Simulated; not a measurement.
# Tc of NbC (Fm-3m) from its phonons

Aim: the phonon-mediated transition temperature of NbC (Fm-3m) at ambient pressure, over a range of μ*. The cell shown first is a relaxed one, from steps not shown here.

Main program and level: unnamed code; DFT LDA, scalar-relativistic, plane waves, PAW; PAW set soft_1, in the first sound run; inputs show where later runs differ.

Experimental background.

For NbC (loose commercial powder), “Superconductivity and topological aspects of the rock-salt carbides NbC and TaC” (2020, arxiv:2006.02321) gives, by magnetic susceptibility, 5 mT: superconducting transition temperature (onset of diamagnetic signal) 11.5 K.

This is a report of a sequence of runs, with most program output left out.

### Step 1. The cell after earlier relaxation steps

Symmetry: Fm-3m, No. 225, cubic system. The conventional cell has a = 4.427 Å, b = 4.427 Å, c = 4.427 Å, α = 90.00°, β = 90.00°, γ = 90.00°. Nearest to Nb lie 6 C at 2.21 Å. Nearest to C lie 6 Nb at 2.21 Å. Farther neighbours are not listed.

### Step 2. Resistivity: LDA at its own relaxed cell

The run that gives the couplings also evaluates McMillan's and Allen and Dynes's formulas and, where asked, the Eliashberg equations, over a range of μ*.

Input file input.yaml:

```yaml
crystal:
  lattice:
    - [0.0, 2.2136385483, 2.2136385483]
    - [2.2136385483, 0.0, 2.2136385483]
    - [2.2136385483, 2.2136385483, 0.0]
  atoms:
    - { symbol: Nb, position: [0.0, 0.0, 0.0] }
    - { symbol: C, position: [0.5, 0.5, 0.5] }
kpoints:
  mp_grid: { grid: [12, 12, 12] }
hamiltonian:
  xc: lda
  pseudopotentials: { kind: paw, paw: { folder: soft_1 }, xc_functional: pbe }
scf:
  occupations: { method: methfessel_paxton, width: 0.2 }
output:
  eigenvalues: true
phonons:
  method: dfpt
  qmesh: [4, 4, 4]
  temperatures: { t_max: 1000, t_step: 50 }
  qpath:
    path:
      - [[0.0, 0.0, 0.0], [0.5, 0.0, 0.5], [0.625, 0.25, 0.625]]
      - [[0.375, 0.375, 0.75], [0.0, 0.0, 0.0], [0.5, 0.5, 0.5], [0.5, 0.25, 0.75], [0.5, 0.0, 0.5]]
    npoints: 6
  electrical_resistivity:
    mesh: [16, 16, 16]
    temperatures: [20.0, 50.0, 80.0, 100.0, 150.0, 200.0, 273.0, 300.0, 400.0, 500.0, 600.0, 800.0]
  superconductivity: { mesh: [16, 16, 16], eliashberg_equations: false }
```

On the command line:

```
dft run input.yaml --threads 16 --pin off --max-ram 92160MiB --backend cuda --events-out ev --progress --plain --runs-dir out --max-vram 78GiB
```

Elapsed: 18 s, on 1 × NVIDIA GB200 with 16 threads of Arm Neoverse V2, shared host; peak memory 2.8 GiB; 2.4 min of CPU time.

This step gave:

```yaml
volume_per_atom: 10.85 Å³/atom
metallic_on_mesh: yes
gap_on_the_k_mesh: 0 eV
zero_point_energy: 0.1433 eV/cell
share_of_imaginary_modes_in_the_plain_interpolation_between_solved_wavevectors: 0
highest_frequency_solved_or_plainly_interpolated: 647.5 cm⁻¹
debye_temperature_second_moment: 812 K
resistivity_at_300_k: 16.99 μΩ cm
coupling_constant_lambda: 0.7809
density_of_states_at_the_fermi_level: 0.3541 states/eV a spin and cell
log_mean_phonon_energy_omega_log: 29.66 meV
transport_coupling_constant_lambda_tr: 1.002, 1.002, 1.002 (xx, yy, zz)
drude_plasma_energy: 7.597, 7.597, 7.597 eV (xx, yy, zz)
resistivity_times_mean_free_path: 7.049, 7.049, 7.049 × 10⁻¹⁶ Ω m² (xx, yy, zz)
second_moment_phonon_energy_omega: 41.73 meV
coupling_lambda_by_branch: 0.249, 0.181, 0.159, 0.065, 0.0574, 0.0701 (branches by rank of frequency)
```

Transition temperatures:

```tsv
μ*	McMillan Tc (K)	Allen–Dynes Tc (K)
0.08	17.5	18.5
0.1	15.3	16.1
0.12	13.3	13.9
0.13	12.3	12.8
0.14	11.3	11.8
0.16	9.5	9.86
0.2	6.25	6.45
```

### Step 3. Electron–phonon run: PBEsol at its own relaxed cell

The functional sets the lattice constant, the bands and the force constants.

This step: DFT PBEsol, scalar-relativistic, plane waves, PAW; PAW set soft_1.

input.yaml, as its differences from that of step 2:

```diff
@@ -2,5 +2,5 @@
   lattice:
-    - [0.0, 2.2136385483, 2.2136385483]
-    - [2.2136385483, 0.0, 2.2136385483]
-    - [2.2136385483, 2.2136385483, 0.0]
+    - [0.0, 2.225080405, 2.225080405]
+    - [2.225080405, 0.0, 2.225080405]
+    - [2.225080405, 2.225080405, 0.0]
   atoms:
@@ -11,3 +11,3 @@
 hamiltonian:
-  xc: lda
+  xc: pbesol
   pseudopotentials: { kind: paw, paw: { folder: soft_1 }, xc_functional: pbe }
```

The job ended after 18 s (1 × NVIDIA GB200 with 16 threads; peak memory 2.5 GiB; 2.3 min of CPU time).

This step gave:

| Item | Value |
| --- | --- |
| volume per atom | 11.02 Å³/atom |
| zero-point energy | 0.1411 eV/cell |
| highest frequency, solved or plainly interpolated | 638.6 cm⁻¹ |
| Debye temperature (second moment) | 799 K |
| resistivity at 300 K | 17.77 μΩ cm |
| coupling constant λ | 0.7922 |
| density of states at the Fermi level | 0.3577 states/eV a spin and cell |
| log mean phonon energy ħω_log | 28.82 meV |
| transport coupling constant λ_tr | 1.019, 1.019, 1.019 (xx, yy, zz) |
| Drude plasma energy | 7.521, 7.521, 7.521 eV (xx, yy, zz) |
| resistivity times mean free path | 7.141, 7.141, 7.141 × 10⁻¹⁶ Ω m² (xx, yy, zz) |
| second-moment phonon energy ħω₂ | 40.71 meV |
| coupling λ by branch | 0.256, 0.185, 0.16, 0.0649, 0.0571, 0.0691 (branches by rank of frequency) |

Transition temperatures:

```tsv
μ*	McMillan Tc (K)	Allen–Dynes Tc (K)
0.08	17.5	18.5
0.1	15.4	16.1
0.12	13.3	14
0.13	12.4	12.9
0.14	11.4	11.9
0.16	9.62	9.99
0.2	6.4	6.62
```

Between step 2 and this run (PBEsol and cell volume +1.6 %) the value for the log mean phonon energy ħω_log moves from 29.7 meV to 28.8 meV (-3 %).

### Step 4. Coupling and resistivity: the database cell, unrelaxed

The base functional is run at the starting cell, unrelaxed, so that the lattice constant is the database's and not the functional's.

This step: DFT PBE, scalar-relativistic, plane waves, PAW; PAW set soft_1.

input.yaml, as its differences from that of step 3:

```diff
@@ -2,5 +2,5 @@
   lattice:
-    - [0.0, 2.225080405, 2.225080405]
-    - [2.225080405, 0.0, 2.225080405]
-    - [2.225080405, 2.225080405, 0.0]
+    - [0.0, 2.23455, 2.23455]
+    - [2.23455, 0.0, 2.23455]
+    - [2.23455, 2.23455, 0.0]
   atoms:
@@ -11,4 +11,4 @@
 hamiltonian:
-  xc: pbesol
-  pseudopotentials: { kind: paw, paw: { folder: soft_1 }, xc_functional: pbe }
+  xc: pbe
+  pseudopotentials: { kind: paw, paw: { folder: soft_1 } }
 scf:
```

Run time: 18 s. Hardware: 1 × NVIDIA GB200 with 16 threads; peak memory 2.6 GiB.

This step gave:

```
volume per atom                                   : 11.16 Å³/atom
zero-point energy                                 : 0.1386 eV/cell
highest frequency, solved or plainly interpolated : 630.6 cm⁻¹
Debye temperature (second moment)                 : 786 K
resistivity at 300 K                              : 19.09 μΩ cm
coupling constant λ                               : 0.8234
density of states at the Fermi level              : 0.365 states/eV a spin and cell
log mean phonon energy ħω_log                     : 27.76 meV
transport coupling constant λ_tr                  : 1.066, 1.066, 1.066 (xx, yy, zz)
Drude plasma energy                               : 7.45, 7.45, 7.45 eV (xx, yy, zz)
resistivity times mean free path                  : 7.184, 7.184, 7.184 × 10⁻¹⁶ Ω m² (xx, yy, zz)
second-moment phonon energy ħω₂                   : 39.58 meV
coupling λ by branch                              : 0.275, 0.193, 0.162, 0.0657, 0.0579, 0.07 (branches by rank of frequency)
```

Transition temperatures:

```tsv
μ*	McMillan Tc (K)	Allen–Dynes Tc (K)
0.08	18.1	19.2
0.1	16	16.9
0.12	14	14.7
0.13	13	13.7
0.14	12.1	12.7
0.16	10.3	10.7
0.2	7.07	7.32
```

The Eliashberg function α²F has structure finer than the step of the table below, so its rows give means over 2.5 meV, whole bins alone (the curve runs from 0.316 to 80.5 meV). Peaks (meV: height): α²F 17.36: 0.583, 26.83: 0.724, 67.86: 0.683, 71.65: 1.01, 74.17: 0.643; α²F tr 21.78: 0.831, 26.20: 0.872, 72.28: 1.23, 74.17: 0.732.

The Eliashberg function α²F by phonon energy; means over each step:

```tsv
phonon energy (meV)	α²F	α²F tr
2.5	5.6e-6	0
5.0	2.6e-4	5.3e-5
7.5	9.9e-4	2.7e-4
10.0	0.00233	8.3e-4
12.5	0.0122	0.0146
15.0	0.161	0.244
17.5	0.499	0.725
20.0	0.495	0.745
22.5	0.487	0.672
25.0	0.481	0.583
27.5	0.513	0.591
30.0	0.0353	0.0327
32.5	0	0
35.0	0	0
37.5	0	0
40.0	0	0
42.5	0	0
45.0	0	0
47.5	0	0
50.0	0	0
52.5	0	0
55.0	0	0
57.5	0	0
60.0	0	0
62.5	0	0
65.0	0.0720	0.0562
67.5	0.583	0.525
70.0	0.585	0.578
72.5	0.666	0.778
75.0	0.488	0.569
77.5	0.326	0.399
```

The Eliashberg function α²F has structure finer than the step of the table below, so its rows give means over 2 meV, whole bins alone (the curve runs from 0.316 to 80.5 meV). Peaks (meV: height): α²F 17.4: 0.583, 26.8: 0.724, 67.9: 0.683, 71.6: 1.01, 74.2: 0.643; Nb 17.4: 0.579, 21.8: 0.573, 26.8: 0.714; C 67.9: 0.660, 71.6: 1.00, 74.2: 0.639.

Eliashberg function α²F against phonon energy; means over each step:

```tsv
phonon energy (meV)	α²F	Nb	C
2	0	0	0
4	7.4e-5	7.4e-5	0
6	5.3e-4	4.9e-4	6.6e-5
8	0.00114	0.00104	1.1e-4
10	0.00231	0.00207	2.4e-4
12	0.00452	0.00417	3.7e-4
14	0.0723	0.0717	6.7e-4
16	0.308	0.306	0.00155
18	0.515	0.512	0.00376
20	0.496	0.491	0.00482
22	0.517	0.513	0.00473
24	0.399	0.394	0.00488
26	0.617	0.607	0.00985
28	0.396	0.391	0.00526
30	0.0285	0.0283	2.3e-4
32	0	0	0
34	0	0	0
36	0	0	0
38	0	0	0
40	0	0	0
42	0	0	0
44	0	0	0
46	0	0	0
48	0	0	0
50	0	0	0
52	0	0	0
54	0	0	0
56	0	0	0
58	0	0	0
60	0	0	0
62	0	0	0
64	7.4e-6	0	7.4e-6
66	0.275	0.0174	0.257
68	0.618	0.0210	0.597
70	0.554	0.0109	0.543
72	0.796	0.00733	0.788
74	0.464	0.00349	0.461
76	0.455	0.00224	0.453
78	0.252	5.5e-4	0.252
```

### Step 5. Outcome

* meshes: q 4×4×4, k 12×12×12, scattering 16×16×16
* coupling constant λ: 0.823
* log mean phonon energy ħω_log: 27.8 meV
* Allen–Dynes Tc at μ* = 0.1: 16.9 K
* Allen–Dynes Tc at μ* = 0.13: 13.7 K

What this shows: In the last run (PBE, database cell, q 4×4×4, k 12×12×12, scattering 16×16×16), with λ = 0.82 and ħω_log = 27.8 meV, Tc at μ* = 0.13 is 13 K by McMillan's formula and 14 K by Allen and Dynes's. Allen and Dynes's formula meets the measured 11.5 K at μ* near 0.15. Raising μ* from 0.10 to 0.16 lowers the Allen–Dynes value from 17 to 11 K. By the run's own test λ is not converged in the fine mesh: it moves by 3 % between the two finest. The run's transport test calls it not converged in the mesh; ρ(300 K) moves by 4 % in the component that moves most. λ of these runs moves by 3 to 3 % between their two finest meshes, and Tc by more, so small gaps between the runs or to the measured value rank nothing. Over the runs, λ takes the values 0.781, 0.792 and 0.823, in the order shown. μ* is a typed number, phonons are harmonic, and spin fluctuations are left out; at μ* = 0.13 McMillan's formula turns 1 % in λ into about 2.3 % in Tc.

Calculation against experiment:

| quantity | measured | Allen–Dynes, LDA, q 4×4×4, fine 16×16×16 | Allen–Dynes, PBEsol, q 4×4×4, fine 16×16×16 | Allen–Dynes, PBE, q 4×4×4, fine 16×16×16, database cell |
| --- | --- | --- | --- | --- |
| superconducting transition temperature (μ* = 0.13) (kelvin) | 11.5 | 12.80 (+11.3 %) | 12.90 (+12.2 %) | 13.70 (+19.1 %) |

Measured values from arxiv:2006.02321 (2020).

**Verdict.** For the superconducting transition temperature, of the levels listed nearest comes Allen–Dynes, LDA, q 4×4×4, fine 16×16×16 (+11.3 %, fair agreement) and farthest Allen–Dynes, PBE, q 4×4×4, fine 16×16×16, database cell (+19.1 %, fair agreement). Limits of convergence are named above.

[Logs are printed without paths, hosts, clocks, repeated set-up lines and the standing remarks that a program may print on its own settings, such as how far it seeks lower states.]

[Hosts, paths, dates, database ids (printed as entryN), source tags and the programs' standing remarks are cut or masked in the printed files.]
